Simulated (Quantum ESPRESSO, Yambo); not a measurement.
# AgBr (Bromargyrite): G0W0 with Yambo, start to end, part 2 of 3

Aim: the G0W0 gap of AgBr (Bromargyrite) on PBE, step by step.

Quantum ESPRESSO 7.5 and Yambo 5.3.0; PBE and many-body steps on it, plane waves. Known limits of the many-body steps: not at the basis limit; d shell near the gap, gap tends to lie low; no spin-orbit coupling; coarse k mesh.

So far. Step 2 (Ground state): The gap is indirect, with the least direct gap 1.87 eV higher. Step 3 (Bands along the symmetry lines): The gap is 0.676 eV, as in the run before at this level.

## 4. Empty states on the mesh, 4×4×4 mesh, 127 bands

Level of this step: DFT, PBE, plane waves, norm-conserving pseudopotentials (Quantum ESPRESSO).

The sums over transitions need many empty states on a uniform mesh; this step solves for them.

Input file pw.in:

```
&control
  calculation = 'nscf'
  prefix = 'x'
  outdir = 'o'
  pseudo_dir = 'pseudo'
/
&system
  ibrav = 0
  nat = 2
  ntyp = 2
  ecutwfc = 76.0
  nbnd = 127
  force_symmorphic = .true.
/
&electrons
  conv_thr = 1e-9
  electron_maxstep = 80
  diago_full_acc = .true.
  diago_thr_init = 5e-6
/
ATOMIC_SPECIES
  Ag 107.87 Ag.upf
  Br 79.904 Br.upf
CELL_PARAMETERS angstrom
  0.0000000000 2.8872500000 2.8872500000
  2.8872500000 -0.0000000000 2.8872500000
  2.8872500000 2.8872500000 0.0000000000
ATOMIC_POSITIONS crystal
  Ag 0.0000000000 0.0000000000 0.0000000000
  Br 0.5000000000 0.5000000000 0.5000000000
K_POINTS automatic
  4 4 4 0 0 0
```

Started as:

```
$ OMP_NUM_THREADS=1 mpirun -n 4 pw.x -nk 4 -in pw.in > pw.out
```

The log of the run:

```text
[banner, memory and clock lines left out]
Program PWSCF v.7.5 starts

     Atomic positions and unit cell read from directory:
     o/x.save/

     Message from routine setup:
     using ibrav=0 with symmetry is DISCOURAGED, use correct ibrav instead

     G-vector sticks info

     bravais-lattice index     =            0
     lattice parameter (alat)  =       7.7161  a.u.
     unit-cell volume          =     324.8477 (a.u.)^3
     number of atoms/cell      =            2
     number of atomic types    =            2
     number of electrons       =        36.00
     number of Kohn-Sham states=          127
     kinetic-energy cutoff     =      76.0000  Ry
     charge density cutoff     =     304.0000  Ry
     Exchange-correlation= PBE
                           (   1   4   3   4   0   0   0)

     celldm(1)=   7.716107  celldm(2)=   0.000000  celldm(3)=   0.000000
     celldm(4)=   0.000000  celldm(5)=   0.000000  celldm(6)=   0.000000

     crystal axes: (cart. coord. in units of alat)
               a(1) = (   0.000000   0.707107   0.707107 )
               a(2) = (   0.707107  -0.000000   0.707107 )
               a(3) = (   0.707107   0.707107   0.000000 )

     reciprocal axes: (cart. coord. in units 2 pi/alat)
               b(1) = ( -0.707107  0.707107  0.707107 )
               b(2) = (  0.707107 -0.707107  0.707107 )
               b(3) = (  0.707107  0.707107 -0.707107 )
     Pseudo is Norm-conserving + core correction, Zval = 19.0
     Generated using ONCVPSP code by D. R. Hamann
     Using radial grid of 1538 points,  6 beta functions with:
     Pseudo is Norm-conserving + core correction, Zval = 17.0
     Generated using ONCVPSP code by D. R. Hamann
     Using radial grid of 1098 points,  6 beta functions with:
     Ag               19.00   107.87000     Ag( 1.00)
     Br               17.00    79.90400     Br( 1.00)

     48 Sym. Ops., with inversion, found

   Cartesian axes

     site n.     atom                  positions (alat units)
         1        Ag     tau(   1) = (   0.0000000   0.0000000   0.0000000  )
         2        Br     tau(   2) = (   0.7071068   0.7071068   0.7071068  )

     number of k points=     8
                       cart. coord. in units 2pi/alat
        k(    1) = (   0.0000000   0.0000000   0.0000000), wk =   0.0312500
        k(    2) = (   0.1767767   0.1767767  -0.1767767), wk =   0.2500000
        k(    3) = (  -0.3535534  -0.3535534   0.3535534), wk =   0.1250000
[...]
k(    7) = (  -0.7071068   0.0000000   0.0000000), wk =   0.0937500
        k(    8) = (  -0.7071068   0.3535534   0.0000000), wk =   0.1875000

     Dense  grid:    29123 G-vectors     FFT dimensions: (  45,  45,  45)

     The potential is recalculated from file :
     o/x.save/charge-density

     Starting wfcs are   19 randomized atomic wfcs +  108 random wfcs

     Band Structure Calculation

     End of band structure calculation

          k = 0.0000 0.0000 0.0000 (  3695 PWs)   bands (ev):

   -80.6914 -51.2099 -51.2099 -51.2095 -51.2095 -51.2095 -44.2126 -44.2126
   -44.2126  -5.5764   6.6719   6.6719   6.6719   6.6726   6.6726   7.5251
     7.5251   7.5251  10.0695  19.3263  19.3263  19.3263  20.6109  21.1269
[...]
[... 4 further rows ...]
[...]
95.1618  97.2213  97.2213  97.2213  98.5735  98.5735  98.5735

          k = 0.1768 0.1768-0.1768 (  3647 PWs)   bands (ev):

[...]
[... 4 further rows ...]
[...]
98.5011 100.1631 100.8264 100.8264 100.9484 102.3110 102.3111

          k =-0.3536-0.3536 0.3536 (  3648 PWs)   bands (ev):

[...]
66.0470  66.8333  67.2346  67.8987  68.3265  68.3265  70.0729  70.0729
     [... 4 further rows ...]
    95.2576  95.3623  95.4875  95.4875  96.9236  96.9236  97.4245  97.4245
    98.2238  98.2238  98.8379  99.1181  99.6655 100.1354 101.9181

          k = 0.3536 0.0000 0.0000 (  3615 PWs)   bands (ev):

     [... further k-points ...]

     highest occupied, lowest unoccupied level (ev):     9.3930   10.0695

     XML data file, pseudopotentials, collected wavefunctions
```

Wall time 11 s (4 MPI ranks of Intel Xeon Platinum 8259CL at 2.50GHz (Skylake/Cascade Lake), shared host); peak memory 0.39 GiB.

Numbers from this step:

- gap: 0.6765 eV
- k of the valence top: 0, 0, -0.5
- k of the conduction bottom: 0, 0, 0
- least direct gap: 2.544 eV
- k points computed: 8
- lowest point of the top converged band, above the valence top: 89.1805 eV

On this mesh the gap is 0.676 eV.

## 5. Conversion and set-up

This step: Yambo 5.3.0; conversion and set-up on PBE, plane waves, norm-conserving pseudopotentials.

The states are converted to the many-body program's format and the q mesh is built.

Started as:

```
$ (cd o/x.save; p2y > p2y.log; mv SAVE ../..); yambo > setup.log
```

The log of the run:

```text
 Yambo, version 5.3.0

 [02] CORE Variables Setup
 =========================

  [02.01] Unit cells
  ==================

  Cell kind             :  FCC
  Atoms in the cell     :  Ag  Br
  number of Ag atoms    :  1
  number of Br atoms    :  1

  List of atomic masses
  Mass of Ag    :  107.8700
  Mass of Br    :  79.90400

  List of atomic coordinates    : [cc]
  Ag1       :  0.000000  0.000000  0.000000  order 1
  Br1       :  5.456112  5.456112  5.456112  order 2

  Alat factors          :  5.456112  5.456112  5.456112 [a.u.]
  Direct lattice volume :  324.8477 [a.u.]
  Direct lattice vectors:  A[ 1 ]  A[ 2 ]  A[ 3 ]
   A[ 1 ]:  0.000000  1.000000  1.000000  [iru]
   0.000000  5.456112  5.456112  [cc]
   A[ 2 ]:  1.000000 -0.000000  1.000000  [iru]
   5.456112 -0.000000  5.456112  [cc]
   A[ 3 ]:  1.000000  1.000000  0.000000  [iru]
   5.456112  5.456112  0.000000  [cc]

  Recip. lattice volume :  0.763589 [a.u.]
  Recip. lattice vectors:  B[ 1 ]  B[ 2 ]  B[ 3 ]
   B[ 1 ]: -0.500000  0.500000  0.500000  [iku]
  -0.575793  0.575793  0.575793  [cc]
   B[ 2 ]:  0.500000 -0.500000  0.500000  [iku]
   0.575793 -0.575793  0.575793  [cc]
   B[ 3 ]:  0.500000  0.500000 -0.500000  [iku]
   0.575793  0.575793 -0.575793  [cc]

  [02.02] Symmetries
  ==================

  Inversion symmetry    : yes
  Spatial inversion     : yes
  Inversion index       :  25
  K-space Time-reversal : no
  Magnetic symmetries   : no
  Group table correct   : yes
  Symmetries units      :  [cc]

   [S  1]:   1.0000     -0.31888E-16 -0.31888E-16 -0.31888E-16   1.0000      0.31888E-16  0.31888E-16  0.31888E-16   1.0000
   [S  2]:  -1.0000      0.31888E-16 -0.31888E-16  0.31888E-16  -1.0000      0.31888E-16 -0.31888E-16 -0.31888E-16   1.0000
   [S  3]:  -1.0000     -0.31888E-16  0.31888E-16  0.31888E-16   1.0000     -0.31888E-16 -0.31888E-16  0.31888E-16  -1.0000
[...]
[... 36 further rows ...]
   [S 47]: -0.31888E-16   1.0000      0.31888E-16  0.31888E-16 -0.31888E-16  -1.0000       1.0000      0.31888E-16 -0.31888E-16
   [S 48]: -0.31888E-16  -1.0000     -0.31888E-16  0.31888E-16  0.31888E-16   1.0000       1.0000     -0.31888E-16  0.31888E-16

  [02.03] Reciprocal space
  ========================

  nG shells         :  309
  nG charge         :  29123
  nG WFs            :   4439
  nC WFs            :   3695
  G-vecs. in first 30 shells:  [ Number ]
     1    9   15   27   51   59   65   89  113
    137   169   181   229   259   283   307   331   339
    387   411   459   531   537   561   609   645   701
    725   749   821
  ...
  Shell energy in first 30 shells:  [ mHa ]
    0.00000      497.307      663.076      1326.15      1823.46      1989.23      2652.30      3149.61      3315.38
    3978.46      4475.76      5304.61      5801.91      5967.68      6630.76      7128.07      7293.83      7956.91
[...]
BZ  K-points                                      :   64

  K/Q-points units:
  rlu = crystal or reduced units; cc = cartesian coordinates; iku = interal k-units

  K [1]          [rlu]:  0.000000  0.000000  0.000000
         WF components:   3695
  K [2]          [rlu]: -0.87945E-17  0.50833E-17  0.25000
         WF components:   3647
  K [3]          [rlu]:  0.17589E-16 -0.10167E-16 -0.50000
         WF components:   3648
  K [4]          [rlu]: -0.37208E-17  0.25000      0.25000
         WF components:   3615
  K [5]          [rlu]:  0.15450E-17  0.25000     -0.50000
         WF components:   3637
  [... 2 further k-points ...]
  K [8]          [rlu]:  0.250000 -0.500000 -0.250000
         WF components:   3636

  [02.05] Energies & Occupations
  ==============================

  [X] === General ===
  [X] Electronic Temperature                        :  0.000000  0.000000 [eV K]
  [X] Bosonic    Temperature                        :  0.000000  0.000000 [eV K]
  [X] Finite Temperature mode                       : no
  [X] El. density                                   :  0.74786E+24 [cm-3]
  [X] Fermi Level                                   :  9.392987 [eV]

  [X] === Gaps and Widths ===
  [X] Conduction Band Min                           :  0.676466 [eV]
  [X] Valence Band Max                              :  0.000000 [eV]
  [X] Filled Bands                                  :  18
  [X] Empty Bands                                   :   19  127
  [X] Direct Gap                                    :  2.544364 [eV]
  [X] Direct Gap localized at k                     :  1
  [X] Indirect Gap                                  :  0.676466 [eV]
  [X] Indirect Gap between kpts                     :  3  1
  [X] Last valence band width                       :  2.238986 [eV]
  [X] 1st conduction band width                     :  4.251732 [eV]

  E @ K [1]:  [eV]
  -90.08440 -60.60284 -60.60284 -60.60251 -60.60251 -60.60251 -53.60556 -53.60556
  -53.60556 -14.96934  -2.72106  -2.72106  -2.72106  -2.72037  -2.72037  -1.86790
   -1.86790  -1.86790   0.67647   9.93330   9.93330   9.93330  11.21786  11.73395
[...]
occ @ K [1]
[...]
E @ K [2]:  [eV]
[...]
occ @ K [2]
[...]
E @ K [3]:  [eV]
[...]
occ @ K [3]
[...]
E @ K [4]:  [eV]
[...]
occ @ K [4]
[...]
E @ K [5]:  [eV]
[...]
occ @ K [5]
[...]
[... 2 further k-points ...]
  E @ K [8]:  [eV]
[...]
occ @ K [8]
[...]
0.000000  0.000000  0.000000  0.000000  0.000000  0.000000  0.000000  0.000000
   0.000000  0.000000  0.000000  0.000000  0.000000  0.000000  0.000000  0.000000

 [03] Transferred momenta grid and indexing
 ==========================================

 IBZ Q-points                                      :   8
 BZ  Q-points                                      :   64

 K/Q-points units:
 rlu = crystal or reduced units; cc = cartesian coordinates; iku = interal k-units

 Q [1]          [rlu]:  0.000000  0.000000  0.000000
 Q [2]          [rlu]:  0.87369E-17  0.87369E-17  0.25000
 Q [3]          [rlu]: -0.17474E-16 -0.17474E-16 -0.50000
[...]
Q [7]          [rlu]:  0.55646E-16 -0.50000     -0.50000
 Q [8]          [rlu]:  0.250000 -0.500000 -0.250000

  [03.01] X indexes
  =================

   [03.01.01] Sigma indexes
   ========================

 [06] Game Over & Game summary
```

(Part 2 of 3 ends here.)

[Paths, hosts, dates, memory and timing lines, banners, echoed tables and standing remarks are left out of the program output.]

[Logs are printed without paths, hosts, clocks, repeated set-up lines and the standing remarks that a program may print on its own settings, such as how far it seeks lower states.]

[Runs of the session that timed out or met a known fault of the program may be left out.]

[Hosts, paths, dates, database ids (printed as entryN), source tags and the programs' standing remarks are cut or masked in the printed files.]
